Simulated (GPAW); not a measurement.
**ZnCl2: G0W0 on several meshes in GPAW**

How does the mesh move the gap of ZnCl2?

Method: LDA and many-body steps on it, plane waves, in GPAW 26.7.0.

The database entry behind the starting cell has ideal inner coordinates that were not refined, so it need not match the best structure at ambient conditions.

## (1) The structure

The cell holds 3 atoms: 1 Zn and 2 Cl. Cell: a = 3.700 Å, b = 3.700 Å, c = 13.700 Å, α = 90.0°, β = 90.0°, γ = 90.0°. It derives from ZnCl2. Vacuum lies along c.

As a file:

```xyz
3
Lattice="3.7000 0.0000 0.0000 0.0000 3.7000 0.0000 0.0000 0.0000 13.7000" Properties=species:S:1:pos:R:3
Zn    1.8500    1.8500    6.8500
Cl    0.0000    1.8500    8.1837
Cl    1.8500    0.0000    5.5162
```

## (2) Empty states on the mesh, 10×10×1 mesh, 314 bands

This step: GPAW 26.7.0; DFT, LDA, plane waves, PAW.

The sums over transitions need many empty states on a uniform mesh; this step solves for them.

Contents of run.py:

```python
import json
import numpy as np
from gpaw.mpi import world
from gpaw import GPAW

calc = GPAW('gs.gpw').fixed_density(kpts={'size': (10, 10, 1), 'gamma': True},
    nbands=366,
    convergence={'bands': 314},
    update_fermi_level=True,
    txt='nscf.txt')
calc.write('full.gpw', mode='all')
res = {}
kpts = calc.get_ibz_k_points()
res['kpts'] = kpts
res['eigenvalues'] = [calc.get_eigenvalues(kpt=k) for k in range(len(kpts))]
res['n_electrons'] = calc.get_number_of_electrons()

if world.rank == 0:
    with open('result.json', 'w') as f:
        json.dump(res, f, default=lambda x: x.tolist())
```

Run with:

```sh
$ mpirun -n 4 gpaw python run.py
```

Numbers of over 12 decimals in the logs are rounded to 6 here.

Output:

```text
Diagonalizing LCAO Hamiltonian
Converting LCAO to pw mode
convergence criteria:
- Maximum integral of absolute [eigenst]ate change: 4e-08 eV^2 / valence electron
maximum number of iterations: 100

SCF iterations
|iter     |     time |      energy | eigst |  dens |
|iter:   1|  |             | +4.87 |       |
|iter:   2|  |             | +3.64 |       |
|iter:   3|  |             | +2.54 |       |
[...]
|iter:  16|  |             | -6.81 |       |
|iter:  17|  |             | -7.15 |       |
|iter:  18|  |             | -7.42c|       |
SCF steps: 18
  __  _  _
 | _ |_)|_||  |
 |__||  | ||/\| - 26.7.0

Input parameters:
  mode=PW(ecut=600.0),
  convergence={'bands': 314},
  gpts=array([21, 21, 80]),
  kpts=MonkhorstPack(size=(10, 10, 1), gamma=True),
  maxiter=100,
  nbands=366,
  occupations=Occupations(name='fermi-dirac', width=0.001, fixmagmom=False),
  parallel={},
  xc=XC(name='LDA')
# Writing to full.gpw (mode='all')
  [... matrices ...]

timing:  # [seconds]
  Total: 0.241  # ━━━━━━━━━━━━━━━━━━━━━━━━━━━━━━━━━━━━━━━━━━━━━━━━━━━━━━━━━━━
```

The job ended after 12 min (4 MPI ranks of Arm Neoverse V1, shared host; peak memory 2 GiB).

This step gave:

* gap: 4.119 eV
* k of the valence top: 0.1, 0, 0
* k of the conduction bottom: 0, 0, 0
* least direct gap: 4.120 eV
* k points computed: 21
* lowest point of the top converged band, above the valence top: 81.0124 eV

On this mesh the gap is 4.119 eV.

## (3) 10×10×1

G0W0 replaces the xc potential by the self-energy, built once from these orbitals. Only a window of levels is corrected, while the sums run over the empty bands that the input names.

This step: G0W0 on LDA, plane waves, PAW.

Contents of run.py:

```python
import json
import numpy as np
from gpaw.mpi import world
from gpaw.response.g0w0 import G0W0

gw = G0W0('full.gpw',
    filename='gw',
    kpts=[0, 1],
    bands=(11, 15),
    ecut=48,
    nbands=141,
    truncation='2D',
    integrate_gamma='sphere',
    q0_correction=True,
    frequencies={'type': 'nonlinear', 'domega0': 0.15, 'omega2': 15.0},
    eta=0.1,
    nblocksmax=True)
gw.calculate()
res = {mode: {k: v for k, v in r.items() if k != 'sigma_eskwn'}
       for mode, r in gw.all_results.items()}

if world.rank == 0:
    with open('result.json', 'w') as f:
        json.dump(res, f, default=lambda x: x.tolist())
```

Run with:

```sh
$ mpirun -n 4 gpaw python run.py
```

Output:

```text
Using integrator: PointIntegrator
NonLinearFrequencyDescriptor(from 0.000 to 64.950 eV, 156 points)
Nonperiodic BCs:  [False False  True]
Using integrator: PointIntegrator
NonLinearFrequencyDescriptor(from 0.000 to 64.950 eV, 156 points)
Nonperiodic BCs:  [False False  True]
Applying analytical 2D correction to W:
    Evaluating Gamma point contribution to W on a 13x13x1 grid
  ___  _ _ _
 |   || | | |
 | | || | | |
 |__ ||_____|
 |___|

BZ k-points: Symmetries present (total): 8

  [... matrices ...]
100 k-points: 10 x 10 x 1 Monkhorst-Pack grid + [1/20,1/20,0.000000]
21 k-points in the irreducible part of the Brillouin zone
       k-points in crystal coordinates                weights
   0:     0.00000000    0.00000000    0.00000000          1/100
   1:     0.10000000    0.00000000    0.00000000          4/100
   2:     0.10000000    0.10000000    0.00000000          4/100
   3:     0.20000000    0.00000000    0.00000000          4/100
   4:     0.20000000    0.10000000    0.00000000          8/100
   5:     0.20000000    0.20000000    0.00000000          4/100
   6:     0.30000000    0.00000000    0.00000000          4/100
   7:     0.30000000    0.10000000    0.00000000          8/100
   8:     0.30000000    0.20000000    0.00000000          8/100
   9:     0.30000000    0.30000000    0.00000000          4/100
          ...
  20:     0.50000000    0.50000000    0.00000000          1/100

Distributing spins, k-points and bands (1 x 2 x 4) over 1 process
Number of blocks: 4

Quasi particle states:
k-points (IBZ indices): [0, 1]
Band range: (11, 15)
  [... matrices ...]
Computational parameters:
Plane wave cut-off: 48 eV
Number of bands: 141
Coulomb cutoff: 2D
Broadening: 0.1 eV

fxc modes: GW
Kernel: RPA
Using full-frequency real axis integration
Summing all q:

Calculating screened Coulomb potential
2D Coulomb truncation
NonLinearFrequencyDescriptor(from 0.000 to 64.950 eV, 156 points)
Removing empty qpoint cache files...

Calculating chi0 body with:
    Ground state adapter containing:
    Number of spins: 1
    Number of kpoints: 100
    Number of irreducible kpoints: 21
    Number of completely occupied states: 13
    Number of partially occupied states: 13
    Occupied states memory: 6.998291015625 M / cpu

    Linear response parametrization:
    q_c: [1.3877787807814457e-17, 1.3877787807814457e-17, 0.0]
    Number of frequency points: 156
    Planewave cutoff: 48.0
    Number of bands: 141
    Number of planewaves: 131
    Broadening (eta): 0.1
    comm.size: 4
    kncomm.size: 1
    blockcomm.size: 4

    Memory estimate of potentially large arrays:
        chi0_wGG: 10.212387 M / cpu
Integrating chi0 body.

Symmetries of q_c:
    Direct symmetries (Uq -> q): 8
    Indirect symmetries (TUq -> q): 8
In total 16 allowed symmetries.

  [... matrices ...]
21 groups of equivalent kpoints. 79.0% reduction.

Integral kind: spectral function
Integrating chi0 head and wings.

Symmetries of q_c:
    Direct symmetries (Uq -> q): 8
    Indirect symmetries (TUq -> q): 8
In total 16 allowed symmetries.

  [... matrices ...]
21 groups of equivalent kpoints. 79.0% reduction.

Integral kind: spectral function wings
1098.985654s |

Calculating chi0 body with:
    Ground state adapter containing:
    Number of spins: 1
    Number of kpoints: 100
    Number of irreducible kpoints: 21
    Number of completely occupied states: 13
    Number of partially occupied states: 13
[... the further q-points ...]

Results:
f:      Occupation numbers
eps:     KS-eigenvalues [eV]
vxc:     KS vxc [eV]
exx:     Exact exchange [eV]
sigma:   Self-energies [eV]
dsigma:  Self-energy derivatives
Z:       Renormalization factors
qp:      QP-energies [eV]

k-point 0 (0): (0.000, 0.000, 0.000)                GW
band       f     eps     vxc     exx   sigma  dsigma       Z      qp
                                                                   GW
  11   1.000  -4.823 -19.532 -24.039   2.489  -0.252   0.799  -6.434
  12   1.000  -4.823 -19.532 -24.039   2.489  -0.252   0.799  -6.434
  13   0.000  -0.703 -13.293  -8.584  -2.361  -0.177   0.850   1.292
  14   0.000   0.948 -10.699  -6.083  -2.523  -0.172   0.853   2.733

k-point 1 (1): (0.100, 0.000, 0.000)                GW
band       f     eps     vxc     exx   sigma  dsigma       Z      qp
                                                                   GW
  11   1.000  -4.969 -19.089 -23.635   2.491  -0.254   0.797  -6.608
  12   1.000  -4.822 -19.450 -23.954   2.491  -0.252   0.799  -6.430
  13   0.000  -0.492 -13.554  -8.767  -2.377  -0.182   0.846   1.547
  14   0.000   1.206 -10.852  -6.216  -2.533  -0.173   0.852   2.999
```

It took 9.1 min on 4 MPI ranks; peak memory 3 GiB; 37 min of CPU time.

Numbers from this step:

- G0W0 gap on the points computed: 7.723 eV
- least direct G0W0 gap on the computed points: 7.727 eV
- Z at the valence top: 0.7986
- Z at the conduction bottom: 0.8499
- starting gap on the mesh: 4.119 eV
- k of the valence top: 0.1, 0, 0
- k of the conduction bottom: 0, 0, 0

The gap on the mesh goes from 4.12 eV to 7.72 eV, a correction of +3.60 eV.

## (4) Empty states on the mesh, 6×6×1 mesh, 151 bands

This step: DFT, LDA, plane waves, PAW.

Contents of run.py:

```python
import json
import numpy as np
from gpaw.mpi import world
from gpaw import GPAW

calc = GPAW('gs.gpw').fixed_density(kpts={'size': (6, 6, 1), 'gamma': True},
    nbands=176,
    convergence={'bands': 151},
    update_fermi_level=True,
    txt='nscf.txt')
calc.write('full.gpw', mode='all')
res = {}
kpts = calc.get_ibz_k_points()
res['kpts'] = kpts
res['eigenvalues'] = [calc.get_eigenvalues(kpt=k) for k in range(len(kpts))]
res['n_electrons'] = calc.get_number_of_electrons()

if world.rank == 0:
    with open('result.json', 'w') as f:
        json.dump(res, f, default=lambda x: x.tolist())
```

Run with:

```sh
$ mpirun -n 4 gpaw python run.py
```

Output:

```text
Diagonalizing LCAO Hamiltonian
Converting LCAO to pw mode
convergence criteria:
- Maximum integral of absolute [eigenst]ate change: 4e-08 eV^2 / valence electron
maximum number of iterations: 100

SCF iterations
|iter     |     time |      energy | eigst |  dens |
|iter:   1|  |             | +4.57 |       |
|iter:   2|  |             | +3.31 |       |
|iter:   3|  |             | +2.26 |       |
[...]
|iter:  14|  |             | -6.49 |       |
|iter:  15|  |             | -6.91 |       |
|iter:  16|  |             | -7.40c|       |
SCF steps: 16
  __  _  _
 | _ |_)|_||  |
 |__||  | ||/\| - 26.7.0

Input parameters:
  mode=PW(ecut=600.0),
  convergence={'bands': 151},
  gpts=array([21, 21, 80]),
  kpts=MonkhorstPack(size=(6, 6, 1), gamma=True),
  maxiter=100,
  nbands=176,
  occupations=Occupations(name='fermi-dirac', width=0.001, fixmagmom=False),
  parallel={},
  xc=XC(name='LDA')
# Writing to full.gpw (mode='all')
  [... matrices ...]

timing:  # [seconds]
  Total: 0.111  # ━━━━━━━━━━━━━━━━━━━━━━━━━━━━━━━━━━━━━━━━━━━━━━━━━━━━━━━━━━━
```

The job ended after 96 s (4 MPI ranks; peak memory 1 GiB).

This step gave:

* gap: 4.119 eV
* k of the valence top: 0.1667, 0, 0
* k of the conduction bottom: 0, 0, 0
* least direct gap: 4.120 eV
* k points computed: 10
* lowest point of the top converged band, above the valence top: 48.79 eV

On this mesh the gap is 4.119 eV.

## (5) 6×6×1

This step: G0W0 on LDA, plane waves, PAW.

Contents of run.py:

```python
import json
import numpy as np
from gpaw.mpi import world
from gpaw.response.g0w0 import G0W0

gw = G0W0('full.gpw',
    filename='gw',
    kpts=[0, 1],
    bands=(11, 15),
    ecut=48,
    nbands=141,
    truncation='2D',
    integrate_gamma='sphere',
    q0_correction=True,
    frequencies={'type': 'nonlinear', 'domega0': 0.15, 'omega2': 15.0},
    eta=0.1,
    nblocksmax=True)
gw.calculate()
res = {mode: {k: v for k, v in r.items() if k != 'sigma_eskwn'}
       for mode, r in gw.all_results.items()}

if world.rank == 0:
    with open('result.json', 'w') as f:
        json.dump(res, f, default=lambda x: x.tolist())
```

Run with:

```sh
$ mpirun -n 4 gpaw python run.py
```

Output:

```text
Using integrator: PointIntegrator
NonLinearFrequencyDescriptor(from 0.000 to 64.950 eV, 156 points)
Nonperiodic BCs:  [False False  True]
Using integrator: PointIntegrator
NonLinearFrequencyDescriptor(from 0.000 to 64.950 eV, 156 points)
Nonperiodic BCs:  [False False  True]
Applying analytical 2D correction to W:
    Evaluating Gamma point contribution to W on a 21x21x1 grid
  ___  _ _ _
 |   || | | |
 | | || | | |
 |__ ||_____|
 |___|

BZ k-points: Symmetries present (total): 8

  [... matrices ...]
36 k-points: 6 x 6 x 1 Monkhorst-Pack grid + [1/12,1/12,0.000000]
10 k-points in the irreducible part of the Brillouin zone
       k-points in crystal coordinates                weights
   0:     0.00000000    0.00000000    0.00000000          1/36
   1:     0.16666667    0.00000000    0.00000000          4/36
   2:     0.16666667    0.16666667    0.00000000          4/36
[...]
8:     0.50000000    0.33333333    0.00000000          4/36
   9:     0.50000000    0.50000000    0.00000000          1/36

Distributing spins, k-points and bands (1 x 2 x 4) over 1 process
Number of blocks: 4

Quasi particle states:
k-points (IBZ indices): [0, 1]
Band range: (11, 15)
  [... matrices ...]
Computational parameters:
Plane wave cut-off: 48 eV
Number of bands: 141
Coulomb cutoff: 2D
Broadening: 0.1 eV

fxc modes: GW
Kernel: RPA
Using full-frequency real axis integration
Summing all q:

Calculating screened Coulomb potential
2D Coulomb truncation
NonLinearFrequencyDescriptor(from 0.000 to 64.950 eV, 156 points)
Removing empty qpoint cache files...

Calculating chi0 body with:
    Ground state adapter containing:
    Number of spins: 1
    Number of kpoints: 36
    Number of irreducible kpoints: 10
    Number of completely occupied states: 13
[...]
q_c: [1.3877787807814457e-17, 1.3877787807814457e-17, 0.0]
    Number of frequency points: 156
    Planewave cutoff: 48.0
    Number of bands: 141
    Number of planewaves: 131
    Broadening (eta): 0.1
    comm.size: 4
    kncomm.size: 1
    blockcomm.size: 4

    Memory estimate of potentially large arrays:
        chi0_wGG: 10.212387 M / cpu
Integrating chi0 body.

Symmetries of q_c:
    Direct symmetries (Uq -> q): 8
    Indirect symmetries (TUq -> q): 8
In total 16 allowed symmetries.

  [... matrices ...]
10 groups of equivalent kpoints. 72.222222% reduction.

Integral kind: spectral function
Integrating chi0 head and wings.

Symmetries of q_c:
    Direct symmetries (Uq -> q): 8
    Indirect symmetries (TUq -> q): 8
In total 16 allowed symmetries.

  [... matrices ...]
10 groups of equivalent kpoints. 72.222222% reduction.

Integral kind: spectral function wings

Calculating chi0 body with:
    Ground state adapter containing:
    Number of spins: 1
    Number of kpoints: 36
    Number of irreducible kpoints: 10
    Number of completely occupied states: 13
    Number of partially occupied states: 13
[... the further q-points ...]

Results:
f:      Occupation numbers
eps:     KS-eigenvalues [eV]
vxc:     KS vxc [eV]
exx:     Exact exchange [eV]
sigma:   Self-energies [eV]
dsigma:  Self-energy derivatives
Z:       Renormalization factors
qp:      QP-energies [eV]

k-point 0 (0): (0.000, 0.000, 0.000)                GW
band       f     eps     vxc     exx   sigma  dsigma       Z      qp
                                                                   GW
  11   1.000  -4.823 -19.532 -24.042   2.483  -0.252   0.799  -6.441
  12   1.000  -4.823 -19.532 -24.042   2.483  -0.252   0.799  -6.441
  13   0.000  -0.703 -13.293  -8.579  -2.359  -0.179   0.848   1.294
[...]
k-point 1 (1): (0.167, 0.000, 0.000)                GW
band       f     eps     vxc     exx   sigma  dsigma       Z      qp
                                                                   GW
[...]
13   0.000  -0.226 -13.846  -8.916  -2.416  -0.190   0.841   1.887
  14   0.000   1.624 -10.870  -6.231  -2.538  -0.174   0.851   3.414
```

Wall time 98 s (4 MPI ranks); peak memory 1.8 GiB.

This step gave:

| Item | Value |
| --- | --- |
| G0W0 gap on the points computed | 7.728 eV |
| least direct G0W0 gap on the computed points | 7.735 eV |
| Z at the valence top | 0.7997 |
| Z at the conduction bottom | 0.8481 |
| starting gap on the mesh | 4.119 eV |
| k of the valence top | 0.1667, 0, 0 |
| k of the conduction bottom | 0, 0, 0 |

Against G0W0 in GPAW (10×10×1 mesh, 141 bands, screening to 48 eV, full frequency, Hilbert transform), the gap moves by +0.005 eV.

## (6) Side by side

Times are wall times on 4 MPI ranks of Arm Neoverse V1, shared host, good to a factor of about two.

| run | mesh | bands | screening cutoff (eV) | DFT gap (eV) | gap on the mesh (eV) | direct (eV) | time |
| --- | --- | --- | --- | --- | --- | --- | --- |
| 10×10×1 | 10×10×1 | 141 | 48 | 4.119 | 7.723 | 7.727 | 9.1 min |
| 6×6×1 | 6×6×1 | 141 | 48 | 4.119 | 7.728 | 7.735 | 98 s |

## (7) What came out

- 10×10×1: 7.723 eV
- 6×6×1: 7.728 eV
- known limits: not at the basis limit; d shell near the gap, gap tends to lie low

In words: 6×6×1: +0.005 eV against 10×10×1. Bands and cutoff are finite, so the gap is not at the basis limit. The miss can reach some tenths of an eV and take either sign; the mesh is an error of its own. These stock PAW sets were not made for GW. In the G0W0 runs levels were corrected at 2 k points alone, so a gap called «on the mesh» is the least over those, and an edge elsewhere would be missed. A d shell, filled or nearly so, lies near the gap. One-shot GW converges very slowly in bands there, not always from below, and on a semilocal start the gap tends to come out low; starts rich in exact exchange can overshoot instead.

[Paths, hosts, dates, memory and timing lines, banners, echoed tables and standing remarks are left out of the program output.]

[Logs are printed without paths, hosts, clocks, repeated set-up lines and the standing remarks that a program may print on its own settings, such as how far it seeks lower states.]

[Runs of the session that timed out or met a known fault of the program may be left out.]

[Hosts, paths, dates, database ids (printed as entryN), source tags and the programs' standing remarks are cut or masked in the printed files.]
